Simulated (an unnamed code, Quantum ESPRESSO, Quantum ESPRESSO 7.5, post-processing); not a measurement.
**Charging Os(0001), 4 layers**

Aim: potential against charge for Os(0001), 4 layers facing a metal electrode, and the capacitance that follows.

Main program and level: Quantum ESPRESSO 7.5; plane-wave DFT, PBEsol, GBRV ultrasoft pseudopotentials (geometry by the unnamed code with PAW datasets; geometry under PBE).

The experiments to compare with:

“Anisotropic work function of elemental crystals” (2019, arxiv:1902.07811) quotes from earlier work for Os (polycrystalline sample, no single face): work function, loosely compared (polycrystalline sample, no single face) 4.84 eV.

Report form: the programs' logs are mostly left out.

### 1. Set-up

The cell holds 4 atoms: 4 Os. Its edges and angles: a = 2.740 Å, b = 2.740 Å, c = 21.490 Å, α = 90.0°, β = 90.0°, γ = 60.0°. It derives from Os. Vacuum lies along c.

### 2. Geometry from the unnamed code

A relaxation in the unnamed code fixes the structure of this slab for the runs on it.

File input.yaml:

```yaml
crystal:
  lattice:
    - [2.74, 0.0, 0.0]
    - [1.37, 2.3729096064, 0.0]
    - [0.0, 0.0, 21.48969]
  atoms:
    - { symbol: Os, position: [0.6666666667, 0.6666666667, 0.3490045692] }
    - { symbol: Os, position: [0.0, 0.0, 0.4496681897] }
    - { symbol: Os, position: [0.6666666667, 0.6666666667, 0.5503318103] }
    - { symbol: Os, position: [0.0, 0.0, 0.6509954308] }
kpoints:
  mp_grid: { grid: [12, 12, 1] }
hamiltonian:
  xc: pbe
scf:
  occupations: { method: fermi_dirac, width: 0.1 }
  convergence: { dr2_threshold: 1.0e-08 }
efield:
  axis: 3
  dipole_correction: true
  ramp_position: 0.97
  ramp_width: 0.04
relax:
  f_tol: 0.01
  constraints: [{ sites: [0, 1] }]
output:
  write_potential: true
  write_density: true
  volumetric_format: npy
```

Run with:

```console
dft run input.yaml --threads 4 --pin off --max-ram 8192MiB --backend cpu --events-out ev --progress --plain --runs-dir out
```

Elapsed: 8.8 s, on 4 threads of Arm Neoverse V2, shared host; peak memory 0.43 GiB.

Step by step:

```csv
step,energy less that of the first step (eV),largest force component (eV/Å)
1,0.0000,0.5722
2,0.0118,0.8684
3,-0.0129,0.0653
4,-0.0131,0.0085
```

Relaxation step 2 was tried and not accepted.

Forces are held to the 6 operations that the run works with; a distortion that breaks them can't arise in this run.

The atoms that moved most (Å):

```csv
atom,dx,dy,dz,length
Os4,0.000,0.000,-0.035,0.035
Os3,0.000,0.000,0.010,0.010
```

Final coordinates:

```xyz
4
Lattice="2.7400 0.0000 0.0000 1.3700 2.3729 0.0000 0.0000 0.0000 21.4897" Properties=species:S:1:pos:R:3
Os    2.7400    1.5819    7.5000
Os    0.0000    0.0000    9.6632
Os    2.7400    1.5819   11.8368
Os    0.0000    0.0000   13.9542
```

The relaxation lowers the energy by 3 meV an atom. Held were the atoms numbered 1 and 2; the forces quoted are those on the free ones.

Numbers from this step:

| Item | Value |
| --- | --- |
| free energy | -45535.7952 eV |
| energy at zero smearing | -45535.7370 eV |
| smearing term TS | 0.1163 eV |
| Fermi energy | 7.270 eV |
| symmetry operations | 6 |
| work function of the upper face | 5.341 eV |
| work function of the lower face | 5.362 eV |
| dipole along the normal | 7.30e-4 e·Å |

### 3. SCF with pw.x: charge -0.0195 e

ESM with bc3 puts vacuum below and a metal electrode at the cell's upper end, z = c/2, which holds the counter charge and sets the zero of potential. tot_charge counts missing electrons, so a negative value adds electrons. The energies and forces that the log prints for charged cells are not used here.

Level of this step: plane-wave DFT, PBEsol, GBRV ultrasoft pseudopotentials (Quantum ESPRESSO 7.5).

File q0.in:

```
&control
  prefix = 'q0'
  outdir = './out'
  pseudo_dir = './pseudo'
  calculation = 'scf'
  tprnfor = .true.
/
&system
  ibrav = 0
  nat = 4
  ntyp = 1
  ecutwfc = 40
  ecutrho = 200
  occupations = 'smearing'
  smearing = 'mv'
  degauss = 0.02
  assume_isolated = 'esm'
  esm_bc = 'bc3'
  tot_charge = -0.0195
/
&electrons
  conv_thr = 1e-08
  mixing_beta = 0.4
  electron_maxstep = 120
  mixing_mode = 'local-TF'
/
ATOMIC_SPECIES
  Os  190.2300  os_pbesol_v1.2.uspp.F.UPF
CELL_PARAMETERS angstrom
  2.74000000001769 0.00000000000000 0.00000000000000
  1.37000000000884 2.37290960638468 0.00000000000000
  0.00000000000000 0.00000000000000 21.48969000000000
ATOMIC_POSITIONS crystal
  Os  0.666666666667 0.666666666667 -0.126903194644
  Os  0.000000000000 0.000000000000 -0.026239574144
  Os  0.666666666667 0.666666666667 0.074906673231
  Os  -0.000000000000 -0.000000000000 0.173437137200
K_POINTS automatic
  12 12 1 0 0 0
```

Run with:

```console
OMP_NUM_THREADS=1 mpirun -n 4 pw.x -nk 4 -in q0.in > q0.out
```

This step gave:

| Item | Value |
| --- | --- |
| Fermi energy | -2.659 eV |
| vacuum line at the lower end of the cell, over the Fermi level | 5.498 eV |
| slope of the potential above | -0.5447 eV/Å |
| vacuum line at the upper end of the cell, over the Fermi level | 2.658 eV |

The potential energy, planar mean oscillates, so the rows of the table below give means over windows of 1.12 Å about each position, cut where the curve ends. Its maxima inside the range that stand out by 2 % of the span (Å: eV): -2.7: -10.6, -1.7: -2.59, -0.6: -11.1, 0.6: -2.76, 1.6: -11.2, 2.7: -3.14, 3.7: -10.6, 6.0: 4.96. Its minima: -3.1: -13.6, -2.4: -13.8, -1.0: -14.3, -0.1: -14.2, 1.2: -14.3, 2.0: -14.4, 3.4: -13.8, 4.1: -13.7.

Electrostatic potential energy of an electron; zero at the Fermi level. Potential energy, planar mean against z; means over each step:

```csv
z (Å),"potential energy, planar mean (eV)"
-10.18,5.50
-9.06,5.50
-7.94,5.50
-6.82,5.50
-5.70,5.45
-4.58,4.60
-3.46,-6.34
-2.34,-10.4
-1.22,-8.79
-0.10,-10.3
1.02,-9.34
2.14,-9.90
3.26,-9.97
4.38,-7.33
5.50,4.21
6.62,4.81
7.74,4.28
8.86,3.68
9.98,3.07
```

By routine:

```csv
routine,calls
PWSCF,1
electrons,1
c_bands,27
cegterg,135
h_psi,964
fftw,34006
vloc_psi,964
sum_band,27
mix_rho,27
calbec,1119
ffts,3171
newd,28
add_vuspsi,964
s_psi,964
```

The run needed 27 iterations to bring the estimated error under 1e-08 Ry.

Inside the slab this potential holds the local part of the pseudopotentials, which can be repulsive at the nuclei; only its value in the vacuum has a meaning of its own.

Gauss's law asks for a slope of 180.95 q/A = -0.543 eV/Å in the gap; the run gives -0.545.

### 4. SCF with pw.x: charge -0.0098 e

The charge is stepped; where the run before has converged, its density is the start.

q1.in, as its differences from the input of step 3:

```diff
@@ -1,3 +1,3 @@
 &control
-  prefix = 'q0'
+  prefix = 'q1'
   outdir = './out'
@@ -18,3 +18,3 @@
   esm_bc = 'bc3'
-  tot_charge = -0.0195
+  tot_charge = -0.0098
 /
@@ -25,2 +25,3 @@
   mixing_mode = 'local-TF'
+  startingpot = 'file'
 /
```

Run with:

```console
cp -r out/q0.save out/q1.save
OMP_NUM_THREADS=1 mpirun -n 4 pw.x -nk 4 -in q1.in > q1.out
```

Read from the output:

```
Fermi energy                                                   : -4.060 eV
vacuum line at the lower end of the cell, over the Fermi level : 5.511 eV
slope of the potential above                                   : -0.2738 eV/Å
vacuum line at the upper end of the cell, over the Fermi level : 4.060 eV
```

The electrode's potential over the Fermi level goes from 2.658 to 4.060 eV, the far face's from 5.498 to 5.511 eV.

### 5. Ground state

q2.in, as its differences from the input of step 4:

```diff
@@ -1,3 +1,3 @@
 &control
-  prefix = 'q1'
+  prefix = 'q2'
   outdir = './out'
@@ -18,3 +18,3 @@
   esm_bc = 'bc3'
-  tot_charge = -0.0098
+  tot_charge = 0.0
 /
```

Run with:

```console
cp -r out/q1.save out/q2.save
OMP_NUM_THREADS=1 mpirun -n 4 pw.x -nk 4 -in q2.in > q2.out
```

This step gave:

```
Fermi energy                                                   : -5.490 eV
vacuum line at the lower end of the cell, over the Fermi level : 5.507 eV
slope of the potential above                                   : -5.15e-5 eV/Å
vacuum line at the upper end of the cell, over the Fermi level : 5.490 eV
```

The run needed 31 iterations to bring the estimated error under 1e-08 Ry.

The electrode's potential over the Fermi level goes from 4.060 to 5.490 eV, the far face's from 5.511 to 5.507 eV.

### 6. Self-consistent run: charge 0.0098 e

q3.in, as its differences from the input of step 5:

```diff
@@ -1,3 +1,3 @@
 &control
-  prefix = 'q2'
+  prefix = 'q3'
   outdir = './out'
@@ -18,3 +18,3 @@
   esm_bc = 'bc3'
-  tot_charge = 0.0
+  tot_charge = 0.0098
 /
```

Run with:

```console
cp -r out/q2.save out/q3.save
OMP_NUM_THREADS=1 mpirun -n 4 pw.x -nk 4 -in q3.in > q3.out
```

This step gave:

* Fermi energy: -6.931 eV
* vacuum line at the lower end of the cell, over the Fermi level: 5.505 eV
* slope of the potential above: 0.2737 eV/Å
* vacuum line at the upper end of the cell, over the Fermi level: 6.932 eV

The electrode's potential over the Fermi level goes from 5.490 to 6.932 eV, the far face's from 5.507 to 5.505 eV.

### 7. Self-consistent run: charge 0.0195 e

q4.in, as its differences from the input of step 6:

```diff
@@ -1,3 +1,3 @@
 &control
-  prefix = 'q3'
+  prefix = 'q4'
   outdir = './out'
@@ -18,3 +18,3 @@
   esm_bc = 'bc3'
-  tot_charge = 0.0098
+  tot_charge = 0.0195
 /
```

Run with:

```console
cp -r out/q3.save out/q4.save
OMP_NUM_THREADS=1 mpirun -n 4 pw.x -nk 4 -in q4.in > q4.out
```

Numbers from this step:

| Item | Value |
| --- | --- |
| Fermi energy | -8.371 eV |
| vacuum line at the lower end of the cell, over the Fermi level | 5.513 eV |
| slope of the potential above | 0.5446 eV/Å |
| vacuum line at the upper end of the cell, over the Fermi level | 8.372 eV |

The electrode's potential over the Fermi level goes from 6.932 to 8.372 eV, the far face's from 5.505 to 5.513 eV.

### 8. Ground state: charge 0.039 e

q5.in, as its differences from the input of step 7:

```diff
@@ -1,3 +1,3 @@
 &control
-  prefix = 'q4'
+  prefix = 'q5'
   outdir = './out'
@@ -18,3 +18,3 @@
   esm_bc = 'bc3'
-  tot_charge = 0.0195
+  tot_charge = 0.039
 /
```

Run with:

```console
cp -r out/q4.save out/q5.save
OMP_NUM_THREADS=1 mpirun -n 4 pw.x -nk 4 -in q5.in > q5.out
```

This step gave:

- Fermi energy: -11.29 eV
- vacuum line at the lower end of the cell, over the Fermi level: 5.515 eV
- slope of the potential above: 1.089 eV/Å
- vacuum line at the upper end of the cell, over the Fermi level: 11.29 eV

The electrode's potential over the Fermi level goes from 8.372 to 11.292 eV, the far face's from 5.513 to 5.515 eV.

Gauss's law asks for a slope of 180.95 q/A = 1.085 eV/Å in the gap; the run gives 1.089.

Each curve counts from the Fermi level of its own run.

The potential energy (potential at -0.0195 e) oscillates, so the rows of the table below give means over windows of 1.12 Å about each position, cut where the curve ends. Its maxima inside the range that stand out by 2 % of the span (Å: eV): -2.7: -10.6, -1.7: -2.59, -0.6: -11.1, 0.6: -2.76, 1.6: -11.2, 2.7: -3.14, 3.7: -10.6, 6.0: 4.96. Its minima: -3.1: -13.6, -2.4: -13.8, -1.0: -14.3, -0.1: -14.2, 1.2: -14.3, 2.0: -14.4, 3.4: -13.8, 4.1: -13.7.

The runs together. The potential energy by z; means over each step:

```csv
z (Å),potential at -0.0195 e (eV),potential at -0.0098 e (eV),potential at 0 e (eV),potential at 0.0098 e (eV),potential at 0.0195 e (eV),potential at 0.039 e (eV)
-10.18,5.50,5.51,5.51,5.51,5.51,5.51
-9.06,5.50,5.51,5.51,5.51,5.51,5.51
-7.94,5.50,5.51,5.51,5.51,5.51,5.51
-6.82,5.50,5.51,5.50,5.50,5.51,5.51
-5.70,5.45,5.47,5.46,5.46,5.47,5.47
-4.58,4.60,4.61,4.61,4.60,4.61,4.61
-3.46,-6.34,-6.33,-6.33,-6.34,-6.33,-6.33
-2.34,-10.4,-10.4,-10.4,-10.4,-10.4,-10.4
-1.22,-8.79,-8.78,-8.79,-8.79,-8.78,-8.78
-0.10,-10.3,-10.3,-10.3,-10.3,-10.3,-10.3
1.02,-9.34,-9.33,-9.33,-9.34,-9.34,-9.34
2.14,-9.90,-9.89,-9.90,-9.90,-9.90,-9.90
3.26,-9.97,-9.97,-9.97,-9.97,-9.97,-9.97
4.38,-7.33,-7.33,-7.33,-7.33,-7.33,-7.33
5.50,4.21,4.29,4.36,4.45,4.53,4.72
6.62,4.81,5.12,5.43,5.76,6.09,6.78
7.74,4.28,4.88,5.49,6.11,6.74,8.03
8.86,3.68,4.57,5.49,6.42,7.35,9.25
9.98,3.07,4.27,5.49,6.72,7.96,10.5
```

### 9. Potential against charge, and the capacitance

Numbers from this step:

* mean capacitance (straight-line fit): 1.669 μF/cm²
* effective gap ε₀/C: 5.305 Å

Table of electrode's potential less the Fermi level by charge of the slab:

```csv
charge of the slab (1e13 e/cm²),electrode's potential less the Fermi level (eV)
-3.00,2.66
-1.51,4.06
0.00,5.49
1.51,6.93
3.00,8.37
6.00,11.3
```

Differential capacitance against charge of the slab:

```csv
charge of the slab (1e13 e/cm²),differential capacitance (μF/cm²)
-2.25,1.71
-0.75,1.69
0.75,1.67
2.25,1.66
4.50,1.65
```

### 10. SCF with pw.x: constant Fermi level -3.0 eV

GC-SCF turns the question round: the Fermi level is set (gcscf_mu, against the electrode) and the charge is found.

mu0.in, as its differences from the input of step 8:

```diff
@@ -1,3 +1,3 @@
 &control
-  prefix = 'q5'
+  prefix = 'mu0'
   outdir = './out'
@@ -18,10 +18,14 @@
   esm_bc = 'bc3'
-  tot_charge = 0.039
+  lgcscf = .true.
+  gcscf_mu = -3.0
+  gcscf_conv_thr = 0.001
 /
 &electrons
-  conv_thr = 1e-08
-  mixing_beta = 0.4
-  electron_maxstep = 120
-  mixing_mode = 'local-TF'
-  startingpot = 'file'
+  conv_thr = 1e-09
+  mixing_beta = 0.2
+  electron_maxstep = 160
+  mixing_mode = 'TF'
+  diagonalization = 'rmm-davidson'
+  diago_rmm_conv = .false.
+  diago_full_acc = .true.
 /
```

Run with:

```console
OMP_NUM_THREADS=1 mpirun -n 4 pw.x -nk 4 -in mu0.in > mu0.out
```

Numbers from this step:

| Quantity | Value |
| --- | --- |
| Fermi energy | -2.999 eV |
| charge found by GC-SCF | -0.01710 e |
| vacuum line at the lower end of the cell, over the Fermi level | 5.497 eV |
| slope of the potential above | -0.4776 eV/Å |
| vacuum line at the upper end of the cell, over the Fermi level | 2.999 eV |

The potential energy, planar mean oscillates, so the rows of the table below give means over windows of 1.12 Å about each position, cut where the curve ends. Its maxima inside the range that stand out by 2 % of the span (Å: eV): -2.7: -10.6, -1.7: -2.60, -0.6: -11.1, 0.6: -2.77, 1.6: -11.2, 2.7: -3.14, 3.7: -10.6, 6.2: 5.00. Its minima: -3.1: -13.6, -2.4: -13.8, -1.0: -14.3, -0.1: -14.3, 1.2: -14.3, 2.0: -14.4, 3.4: -13.8, 4.1: -13.7.

Electrostatic potential energy of an electron; zero at the Fermi level. The potential energy, planar mean by z; means over each step:

z (Å), potential energy, planar mean (eV) and a bar from the least value:
```
   -10.18        5.5 ##############################
    -9.06        5.5 ##############################
    -7.94        5.5 ##############################
    -6.82        5.5 ##############################
    -5.70        5.5 ##############################
    -4.58        4.6 ############################
    -3.46       -6.3 ########
    -2.34      -10.4 
    -1.22       -8.8 ###
    -0.10      -10.3 
     1.02       -9.3 ##
     2.14       -9.9 #
     3.26      -10.0 #
     4.38       -7.3 ######
     5.50        4.2 ############################
     6.62        4.9 #############################
     7.74        4.4 ############################
     8.86        3.9 ###########################
     9.98        3.4 ##########################
```

Gauss's law asks for a slope of 180.95 q/A = -0.476 eV/Å in the gap; the run gives -0.478.

### 11. Self-consistent run: constant Fermi level -5.0 eV

mu1.in, as its differences from the input of step 10:

```diff
@@ -1,3 +1,3 @@
 &control
-  prefix = 'mu0'
+  prefix = 'mu1'
   outdir = './out'
@@ -19,3 +19,3 @@
   lgcscf = .true.
-  gcscf_mu = -3.0
+  gcscf_mu = -5.0
   gcscf_conv_thr = 0.001
```

Run with:

```console
OMP_NUM_THREADS=1 mpirun -n 4 pw.x -nk 4 -in mu1.in > mu1.out
```

Read from the output:

| Property | Result |
| --- | --- |
| Fermi energy | -5.000 eV |
| charge found by GC-SCF | -0.003341 e |
| vacuum line at the lower end of the cell, over the Fermi level | 5.495 eV |
| slope of the potential above | -0.09336 eV/Å |
| vacuum line at the upper end of the cell, over the Fermi level | 5.000 eV |

Gauss's law asks for a slope of 180.95 q/A = -0.093 eV/Å in the gap; the run gives -0.093.

### 12. Ground state: between two electrodes with a field of 0.004 Ry/bohr

bc2 puts electrodes at both ends of the cell; esm_efield times the cell length sets the bias between them, and the slab stays neutral.

File bc2.in:

```
&control
  prefix = 'bc2'
  outdir = './out'
  pseudo_dir = './pseudo'
  calculation = 'scf'
  tprnfor = .true.
/
&system
  ibrav = 0
  nat = 4
  ntyp = 1
  ecutwfc = 40
  ecutrho = 200
  occupations = 'smearing'
  smearing = 'mv'
  degauss = 0.02
  assume_isolated = 'esm'
  esm_bc = 'bc2'
  esm_efield = 0.004
/
&electrons
  conv_thr = 1e-07
  mixing_beta = 0.4
  electron_maxstep = 120
  mixing_mode = 'local-TF'
/
ATOMIC_SPECIES
  Os  190.2300  os_pbesol_v1.2.uspp.F.UPF
CELL_PARAMETERS angstrom
  2.74000000001769 0.00000000000000 0.00000000000000
  1.37000000000884 2.37290960638468 0.00000000000000
  0.00000000000000 0.00000000000000 21.48969000000000
ATOMIC_POSITIONS crystal
  Os  0.666666666667 0.666666666667 -0.150170165922
  Os  0.000000000000 0.000000000000 -0.049506545422
  Os  0.666666666667 0.666666666667 0.051639701953
  Os  -0.000000000000 -0.000000000000 0.150170165922
K_POINTS automatic
  12 12 1 0 0 0
```

Run with:

```console
OMP_NUM_THREADS=1 mpirun -n 4 pw.x -nk 4 -in bc2.in > bc2.out
```

This step gave:

- Fermi energy: -4.4 eV
- slope of the potential below: -0.1893 eV/Å
- vacuum line at the lower end of the cell, over the Fermi level: 6.610 eV
- slope of the potential above: -0.1889 eV/Å
- vacuum line at the upper end of the cell, over the Fermi level: 4.401 eV

(Continued in part 2 of 2.)

[Logs are printed without paths, hosts, clocks, repeated set-up lines and the standing remarks that a program may print on its own settings, such as how far it seeks lower states.]

[Hosts, paths, dates, database ids (printed as entryN), source tags and the programs' standing remarks are cut or masked in the printed files.]

[Maps of the electrostatic potential energy from the unnamed code leave out the sawtooth potential of an applied field or a dipole correction, so their vacuum need not be flat; planar profiles and work functions include it.]
